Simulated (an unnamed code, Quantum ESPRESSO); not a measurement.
# InTe (Fm-3m): electron–phonon coupling with Quantum ESPRESSO, part 2 of 7

Each step names its level of theory.

So far. Step 2 (Relaxation): The largest force is now zero by symmetry and the largest stress component 4.2e-4 GPa. Step 3 (Second program, ground state): With these potentials, mesh and smearing the cell is at -0.66 GPa. The relaxed cell has a = 6.166 Å (conventional setting).

**4. Phonons and couplings with ph.x: Fermi–Dirac smearing of 0.1 eV**

Level of this step: DFT PBEsol, scalar-relativistic, plane waves, GBRV ultrasoft pseudopotentials (Quantum ESPRESSO).

ph.x gives each mode's frequency and linewidth; λ of a mode follows from Gaussian double-delta sums over the k mesh, here at four widths.

ph.in

```
phonons and couplings
 &inputph
    prefix='x',
    outdir='./tmp',
    tr2_ph=1.0d-15,
    fildyn='x.dyn',
    fildvscf='dvscf',
    ldisp=.true.,
    nq1=2,
    nq2=2,
    nq3=2,
    electron_phonon='simple',
    el_ph_ngauss=0,
    el_ph_sigma=0.00734986,
    el_ph_nsigma=4,
    alpha_mix(1)=0.5,
    amass(1)=114.818,
    amass(2)=127.6,
 /
```

Started as:

```console
$ OMP_NUM_THREADS=1 mpirun -n 4 ph.x -nk 4 -in ph.in > ph.x.log
```

What it wrote:

```text
[banner, memory and clock lines left out]
Program PHONON v.7.5

     ./tmp/x.save/

     IMPORTANT: XC functional enforced from input :
     Exchange-correlation= PBESOL
                           (   1   4  10   8   0   0   0)
     Any further DFT definition will be discarded
     Please, verify this is what you really want

     G-vector sticks info

     Reading collected, re-writing distributed wavefunctions in ./tmp/

     Dynamical matrices for ( 2, 2, 2)  uniform grid of q-points
     (   3 q-points):
       N         xq(1)         xq(2)         xq(3)
       1   0.000000000   0.000000000   0.000000000
       2  -0.353553391  -0.353553391   0.353553391
       3  -0.707106781   0.000000000   0.000000000

     Number and degeneracy of irreps per q-point
       N         xq(1)         xq(2)         xq(3)   N irreps
       1   0.000000000   0.000000000   0.000000000       2
        3   3
       2  -0.353553391  -0.353553391   0.353553391       4
        1   2   1   2
       3  -0.707106781   0.000000000   0.000000000       4
        1   1   2   2

     Saving dvscf to file. Distribute only q points, not irreducible representations.

     Calculation of q =    0.0000000   0.0000000   0.0000000

     phonons and couplings

     bravais-lattice index     =            0
     lattice parameter (alat)  =       8.2394  a.u.
     unit-cell volume          =     395.5278 (a.u.)^3
     number of atoms/cell      =            2
     number of atomic types    =            2
     kinetic-energy cut-off    =      45.0000  Ry
     charge density cut-off    =     360.0000  Ry
     convergence threshold     =      1.0E-15
     beta                      =       0.5000
     number of iterations used =            4
     Exchange-correlation= PBESOL
                           (   1   4  10   8   0   0   0)

     celldm(1)=    8.23943  celldm(2)=    0.00000  celldm(3)=    0.00000
     celldm(4)=    0.00000  celldm(5)=    0.00000  celldm(6)=    0.00000

     crystal axes: (cart. coord. in units of alat)
               a(1) = (  0.0000  0.7071  0.7071 )
               a(2) = (  0.7071  0.0000  0.7071 )
               a(3) = (  0.7071  0.7071  0.0000 )

     reciprocal axes: (cart. coord. in units 2 pi/alat)
               b(1) = ( -0.7071  0.7071  0.7071 )
               b(2) = (  0.7071 -0.7071  0.7071 )
               b(3) = (  0.7071  0.7071 -0.7071 )

     Atoms inside the unit cell:

     Cartesian axes

     site n.  atom      mass           positions (alat units)
        1  In    114.8180   tau(    1) = (    0.00000    0.00000    0.00000  )
        2  Te    127.6000   tau(    2) = (    0.70711    0.70711    0.70711  )

     Computing dynamical matrix for
                    q = (   0.0000000   0.0000000   0.0000000 )

     49 Sym.Ops. (with q -> -q+G )

     G cutoff =  619.0667  (  45671 G-vectors)     FFT grid: ( 50, 50, 50)
     G cutoff =  309.5333  (  16265 G-vectors)  smooth grid: ( 36, 36, 36)

     number of k points=    16  Fermi-Dirac smearing, width (Ry)=  0.0073

     PseudoPot. # 1 for In read from file:
     ./pseudo/In.upf
     Pseudo is Ultrasoft + core correction, Zval = 13.0
     Using radial grid of  889 points,  6 beta functions with:
                l(1) =   0
                l(2) =   0
                l(3) =   1
                l(4) =   1
                l(5) =   2
                l(6) =   2
     Q(r) pseudized with  6 coefficients,  rinner =    1.400   1.400   1.400
                                                       1.400   1.400

     PseudoPot. # 2 for Te read from file:
     ./pseudo/Te.upf
     Pseudo is Ultrasoft + core correction, Zval =  6.0
     Using radial grid of  891 points,  5 beta functions with:
                l(1) =   0
                l(2) =   0
                l(3) =   1
                l(4) =   1
                l(5) =   2
     Q(r) pseudized with  6 coefficients,  rinner =    1.800   1.800   1.800
                                                       1.800   1.800

     Mode symmetry, O_h (m-3m)  point group:

     Atomic displacements:
     There are    2 irreducible representations

     Representation     1      3 modes -  To be done

     Representation     2      3 modes -  To be done

     Alpha used in Ewald sum =   2.8000

     Representation #   1 modes #   1   2   3

     Self-consistent Calculation

     Pert. #  1: Fermi energy shift (Ry) =     8.6165E-27    -4.7020E-37
     Pert. #  2: Fermi energy shift (Ry) =     4.3082E-27    -1.8808E-37
     Pert. #  3: Fermi energy shift (Ry) =     4.3082E-27     5.6424E-37

      thresh= 1.000E-02 alpha_mix =  0.500 |ddv_scf|^2 =  1.794E-08

     Pert. #  1: Fermi energy shift (Ry) =     8.6165E-27    -3.3673E-40
     Pert. #  2: Fermi energy shift (Ry) =    -1.0771E-26     1.2245E-40
     Pert. #  3: Fermi energy shift (Ry) =     1.9387E-26    -2.4489E-40

      thresh= 1.339E-05 alpha_mix =  0.500 |ddv_scf|^2 =  1.321E-09

     Pert. #  1: Fermi energy shift (Ry) =    -3.4466E-26     1.2245E-40
     Pert. #  2: Fermi energy shift (Ry) =     1.0771E-26     7.6530E-41
     Pert. #  3: Fermi energy shift (Ry) =     2.5849E-26    -1.5306E-40

      thresh= 3.635E-06 alpha_mix =  0.500 |ddv_scf|^2 =  2.088E-10

     Pert. #  1: Fermi energy shift (Ry) =     8.6165E-27    -2.2959E-41
     Pert. #  2: Fermi energy shift (Ry) =    -2.1541E-27     1.1479E-41
     Pert. #  3: Fermi energy shift (Ry) =     4.3082E-27    -4.9744E-41

      thresh= 1.445E-06 alpha_mix =  0.500 |ddv_scf|^2 =  7.652E-13

     Pert. #  1: Fermi energy shift (Ry) =     3.0158E-26     7.6530E-42
     Pert. #  2: Fermi energy shift (Ry) =     6.4623E-27     3.8265E-41
     Pert. #  3: Fermi energy shift (Ry) =     1.0771E-26    -2.2959E-41

      thresh= 8.747E-08 alpha_mix =  0.500 |ddv_scf|^2 =  7.984E-14

     Pert. #  1: Fermi energy shift (Ry) =     1.9387E-26    -1.1479E-41
[...]
thresh= 2.826E-08 alpha_mix =  0.500 |ddv_scf|^2 =  4.094E-16

     End of self-consistent calculation

     Convergence has been achieved

     Representation #   2 modes #   4   5   6

     Self-consistent Calculation

[...]
thresh= 1.000E-02 alpha_mix =  0.500 |ddv_scf|^2 =  1.162E-06

[...]
thresh= 1.078E-04 alpha_mix =  0.500 |ddv_scf|^2 =  6.573E-09

[...]
thresh= 8.108E-06 alpha_mix =  0.500 |ddv_scf|^2 =  3.749E-10

[...]
thresh= 1.936E-06 alpha_mix =  0.500 |ddv_scf|^2 =  2.685E-11

[...]
Pert. #  2: Fermi energy shift (Ry) =    -1.6156E-27    -1.9132E-41
     Pert. #  3: Fermi energy shift (Ry) =     1.4810E-26    -1.9132E-42

[...]
k = 0.7071-0.2357-0.4714 (  2012 PWs)   bands (ev):

[...]
18.6490  19.7984  22.6761

          k = 0.0000-0.2357-0.4714 (  2012 PWs)   bands (ev):

[...]
18.6490  19.7984  22.6761

          k =-0.3536 0.5893-0.1179 (  2012 PWs)   bands (ev):

[...]
19.4129  21.2540  22.1854

          k =-1.0607 0.5893-0.1179 (  2012 PWs)   bands (ev):

[...]
19.4129  21.2540  22.1854

          k = 0.2357-0.0000-0.7071 (  2018 PWs)   bands (ev):

    -6.6590  -6.5010  -6.4808  -6.4496  -6.4327  -2.7346   2.8040   3.2404
     4.1967   7.3495  11.9453  12.0802  14.6912  15.6548  17.3350  19.8605
    20.2536  20.9256  21.4510

          k =-0.4714-0.0000-0.7071 (  2018 PWs)   bands (ev):

    -6.6590  -6.5010  -6.4808  -6.4496  -6.4327  -2.7346   2.8040   3.2404
     4.1967   7.3495  11.9453  12.0802  14.6912  15.6548  17.3350  19.8605
    20.2536  20.9256  21.4510

          k =-0.0000-0.7071 0.2357 (  2018 PWs)   bands (ev):

    -6.6590  -6.5010  -6.4808  -6.4496  -6.4327  -2.7346   2.8040   3.2404
     4.1967   7.3495  11.9453  12.0802  14.6912  15.6548  17.3350  19.8605
    20.2536  20.9256  21.4510

          k =-0.7071-0.7071 0.2357 (  2016 PWs)   bands (ev):

    -6.6322  -6.4906  -6.4886  -6.4444  -6.4444  -3.3368   2.9829   5.2014
     5.2014   5.8094  11.1664  13.6367  14.2414  14.2414  17.5543  18.7926
    18.7926  18.8876  21.3147

     the Fermi energy is     7.9540 ev

     Writing config to output data dir ./tmp/_ph0/x.q_3/x.save/ :
     XML data file

     phonons and couplings

     bravais-lattice index     =            0
     lattice parameter (alat)  =       8.2394  a.u.
     unit-cell volume          =     395.5278 (a.u.)^3
     number of atoms/cell      =            2
     number of atomic types    =            2
     kinetic-energy cut-off    =      45.0000  Ry
     charge density cut-off    =     360.0000  Ry
     convergence threshold     =      1.0E-15
     beta                      =       0.5000
     number of iterations used =            4
     Exchange-correlation= PBESOL
                           (   1   4  10   8   0   0   0)

     celldm(1)=    8.23943  celldm(2)=    0.00000  celldm(3)=    0.00000
     celldm(4)=    0.00000  celldm(5)=    0.00000  celldm(6)=    0.00000

     crystal axes: (cart. coord. in units of alat)
               a(1) = (  0.0000  0.7071  0.7071 )
               a(2) = (  0.7071  0.0000  0.7071 )
               a(3) = (  0.7071  0.7071  0.0000 )

     reciprocal axes: (cart. coord. in units 2 pi/alat)
               b(1) = ( -0.7071  0.7071  0.7071 )
               b(2) = (  0.7071 -0.7071  0.7071 )
               b(3) = (  0.7071  0.7071 -0.7071 )

     Atoms inside the unit cell:

     Cartesian axes

     site n.  atom      mass           positions (alat units)
        1  In    114.8180   tau(    1) = (    0.00000    0.00000    0.00000  )
        2  Te    127.6000   tau(    2) = (    0.70711    0.70711    0.70711  )

     Computing dynamical matrix for
                    q = (  -0.7071068   0.0000000   0.0000000 )

     17 Sym.Ops. (with q -> -q+G )

     G cutoff =  619.0667  (  45671 G-vectors)     FFT grid: ( 50, 50, 50)
     G cutoff =  309.5333  (  16265 G-vectors)  smooth grid: ( 36, 36, 36)

     number of k points=    60  Fermi-Dirac smearing, width (Ry)=  0.0073

     PseudoPot. # 1 for In read from file:
     ./pseudo/In.upf
     Pseudo is Ultrasoft + core correction, Zval = 13.0
     Using radial grid of  889 points,  6 beta functions with:
[...]
l(4) =   1
                l(5) =   2
                l(6) =   2
     Q(r) pseudized with  6 coefficients,  rinner =    1.400   1.400   1.400
                                                       1.400   1.400

     PseudoPot. # 2 for Te read from file:
     ./pseudo/Te.upf
     Pseudo is Ultrasoft + core correction, Zval =  6.0
     Using radial grid of  891 points,  5 beta functions with:
                l(1) =   0
                l(2) =   0
                l(3) =   1
                l(4) =   1
                l(5) =   2
     Q(r) pseudized with  6 coefficients,  rinner =    1.800   1.800   1.800
                                                       1.800   1.800

     Mode symmetry, D_4h(4/mmm) point group:

     Atomic displacements:
     There are    4 irreducible representations

     Representation     1      1 modes -  To be done

     Representation     2      1 modes -  To be done

     Representation     3      2 modes -  To be done

     Representation     4      2 modes -  To be done

     Alpha used in Ewald sum =   2.8000

     Representation #   1 mode #   1

     Self-consistent Calculation

[...]
End of self-consistent calculation

     Convergence has been achieved

     Representation #   2 mode #   2

     Self-consistent Calculation

[...]
End of self-consistent calculation

     Convergence has been achieved

     Representation #   3 modes #   3   4

     Self-consistent Calculation

[...]
End of self-consistent calculation

     Convergence has been achieved

     Representation #   4 modes #   5   6

     Self-consistent Calculation

      thresh= 1.000E-02 alpha_mix =  0.500 |ddv_scf|^2 =  4.642E-06

      thresh= 2.155E-04 alpha_mix =  0.500 |ddv_scf|^2 =  2.485E-07

      thresh= 4.985E-05 alpha_mix =  0.500 |ddv_scf|^2 =  2.758E-09

      thresh= 5.252E-06 alpha_mix =  0.500 |ddv_scf|^2 =  9.518E-11

      thresh= 9.756E-07 alpha_mix =  0.500 |ddv_scf|^2 =  1.471E-12

      thresh= 1.213E-07 alpha_mix =  0.500 |ddv_scf|^2 =  7.048E-14

      thresh= 2.655E-08 alpha_mix =  0.500 |ddv_scf|^2 =  1.002E-15

      thresh= 3.166E-09 alpha_mix =  0.500 |ddv_scf|^2 =  4.178E-17

     End of self-consistent calculation

     Convergence has been achieved

     Number of q in the star =    3
     List of q in the star:
          1  -0.707106781  -0.000000000   0.000000000
          2   0.000000000  -0.000000000  -0.707106781
          3  -0.000000000  -0.707106781   0.000000000

     Diagonalizing the dynamical matrix

     q = (   -0.707106781   0.000000000   0.000000000 )

 **************************************************************************
     freq (    1) =       0.894554 [THz] =      29.839112 [cm-1]
     freq (    2) =       0.894554 [THz] =      29.839112 [cm-1]
     freq (    3) =       1.262572 [THz] =      42.114870 [cm-1]
     freq (    4) =       2.888711 [THz] =      96.357017 [cm-1]
     freq (    5) =       2.888711 [THz] =      96.357017 [cm-1]
     freq (    6) =       3.551149 [THz] =     118.453569 [cm-1]
 **************************************************************************

     Mode symmetry, D_4h(4/mmm) point group:

     freq (   1-   2) =         29.8  [cm-1]   --> E_u  X_5' M_5'
     freq (   3-   3) =         42.1  [cm-1]   --> A_2u X_4' M_4'
     freq (   4-   5) =         96.4  [cm-1]   --> E_u  X_5' M_5'
     freq (   6-   6) =        118.5  [cm-1]   --> A_2u X_4' M_4'

     Gaussian Broadening:   0.007 Ry, ngauss=   0
     DOS = 20.472119 states/spin/Ry/Unit Cell at Ef=  7.923537 eV
     double delta at Ef =**********
[...]
Gaussian Broadening:   0.015 Ry, ngauss=   0
     DOS = 12.153283 states/spin/Ry/Unit Cell at Ef=  7.948721 eV
     double delta at Ef =361.018850
[...]
Gaussian Broadening:   0.022 Ry, ngauss=   0
     DOS =  8.976512 states/spin/Ry/Unit Cell at Ef=  7.968254 eV
     double delta at Ef =189.837996
[...]
lambda(    5)=  0.1376   gamma=    9.84 GHz
     lambda(    6)=  0.0619   gamma=    6.69 GHz

     Gaussian Broadening:   0.029 Ry, ngauss=   0
     DOS =  7.603097 states/spin/Ry/Unit Cell at Ef=  7.979312 eV
     double delta at Ef =136.890613
     lambda(    1)=  0.2787   gamma=    1.62 GHz
     lambda(    2)=  0.2787   gamma=    1.62 GHz
     lambda(    3)=  0.2167   gamma=    2.51 GHz
     lambda(    4)=  0.1391   gamma=    8.43 GHz
     lambda(    5)=  0.1391   gamma=    8.43 GHz
     lambda(    6)=  0.0568   gamma=    5.20 GHz
```

This step gave:

| Item | Value |
| --- | --- |
| highest frequency, solved or plainly interpolated | 118.7 cm⁻¹ |
| omega log against width | 7.624, 8.107, 7.928, 7.656 meV, at widths 0.1 to 0.4 eV |

As ph.x prints them, no sum rule imposed; at the zone centre the sum is no linewidth. Double-delta sums:

```csv
q1,q2,q3,star,mode,omega (meV),"lambda_q, sigma 0.1 eV","lambda_q, sigma 0.2 eV","lambda_q, sigma 0.3 eV","lambda_q, sigma 0.4 eV",half width at sigma 0.2 (meV)
0,0,0,1,1,-0.9939,0,0,0,0,0
0,0,0,1,2,-0.9939,0,0,0,0,0
0,0,0,1,3,-0.9939,0,0,0,0,0
0,0,0,1,4,10.94,0,0,0,0,0
0,0,0,1,5,10.94,0,0,0,0,0
0,0,0,1,6,10.94,0,0,0,0,0
0,0,0.5,4,1,8.565,1.567,1.297,0.9554,0.7289,0.2669
0,0,0.5,4,2,9.847,0.1843,0.2104,0.1594,0.1183,0.05724
0,0,0.5,4,3,9.847,0.1843,0.2104,0.1594,0.1183,0.05724
0,0,0.5,4,4,10.61,0.1591,0.1514,0.1186,0.0968,0.04781
0,0,0.5,4,5,10.61,0.1591,0.1514,0.1186,0.0968,0.04781
0,0,0.5,4,6,14.71,0.0806,0.0757,0.0651,0.063,0.04595
0,0.5,0.5,3,1,3.7,0.2464,0.1931,0.233,0.2787,0.007403
0,0.5,0.5,3,2,3.7,0.2464,0.1931,0.233,0.2787,0.007403
0,0.5,0.5,3,3,5.222,1.227,0.5156,0.3162,0.2167,0.03945
0,0.5,0.5,3,4,11.95,0.1232,0.1379,0.1376,0.1391,0.05525
0,0.5,0.5,3,5,11.95,0.1232,0.1379,0.1376,0.1391,0.05525
0,0.5,0.5,3,6,14.69,0.1989,0.0843,0.0619,0.0568,0.05103
```

Mean over the q mesh without its centre; few wavevectors enter, so none of the widths can be taken as converged. Table of coupling constant λ, lambda by Gaussian width:

```csv
Gaussian width (eV),"coupling constant λ, lambda"
0.100,2.26
0.200,1.74
0.300,1.38
0.400,1.17
```

λ runs from 2.26 at 0.1 eV to 1.17 at 0.4 eV.

[end of part 2 of 7]

[Logs are printed without paths, hosts, clocks, repeated set-up lines and the standing remarks that a program may print on its own settings, such as how far it seeks lower states.]

[Hosts, paths, dates, database ids (printed as entryN), source tags and the programs' standing remarks are cut or masked in the printed files.]
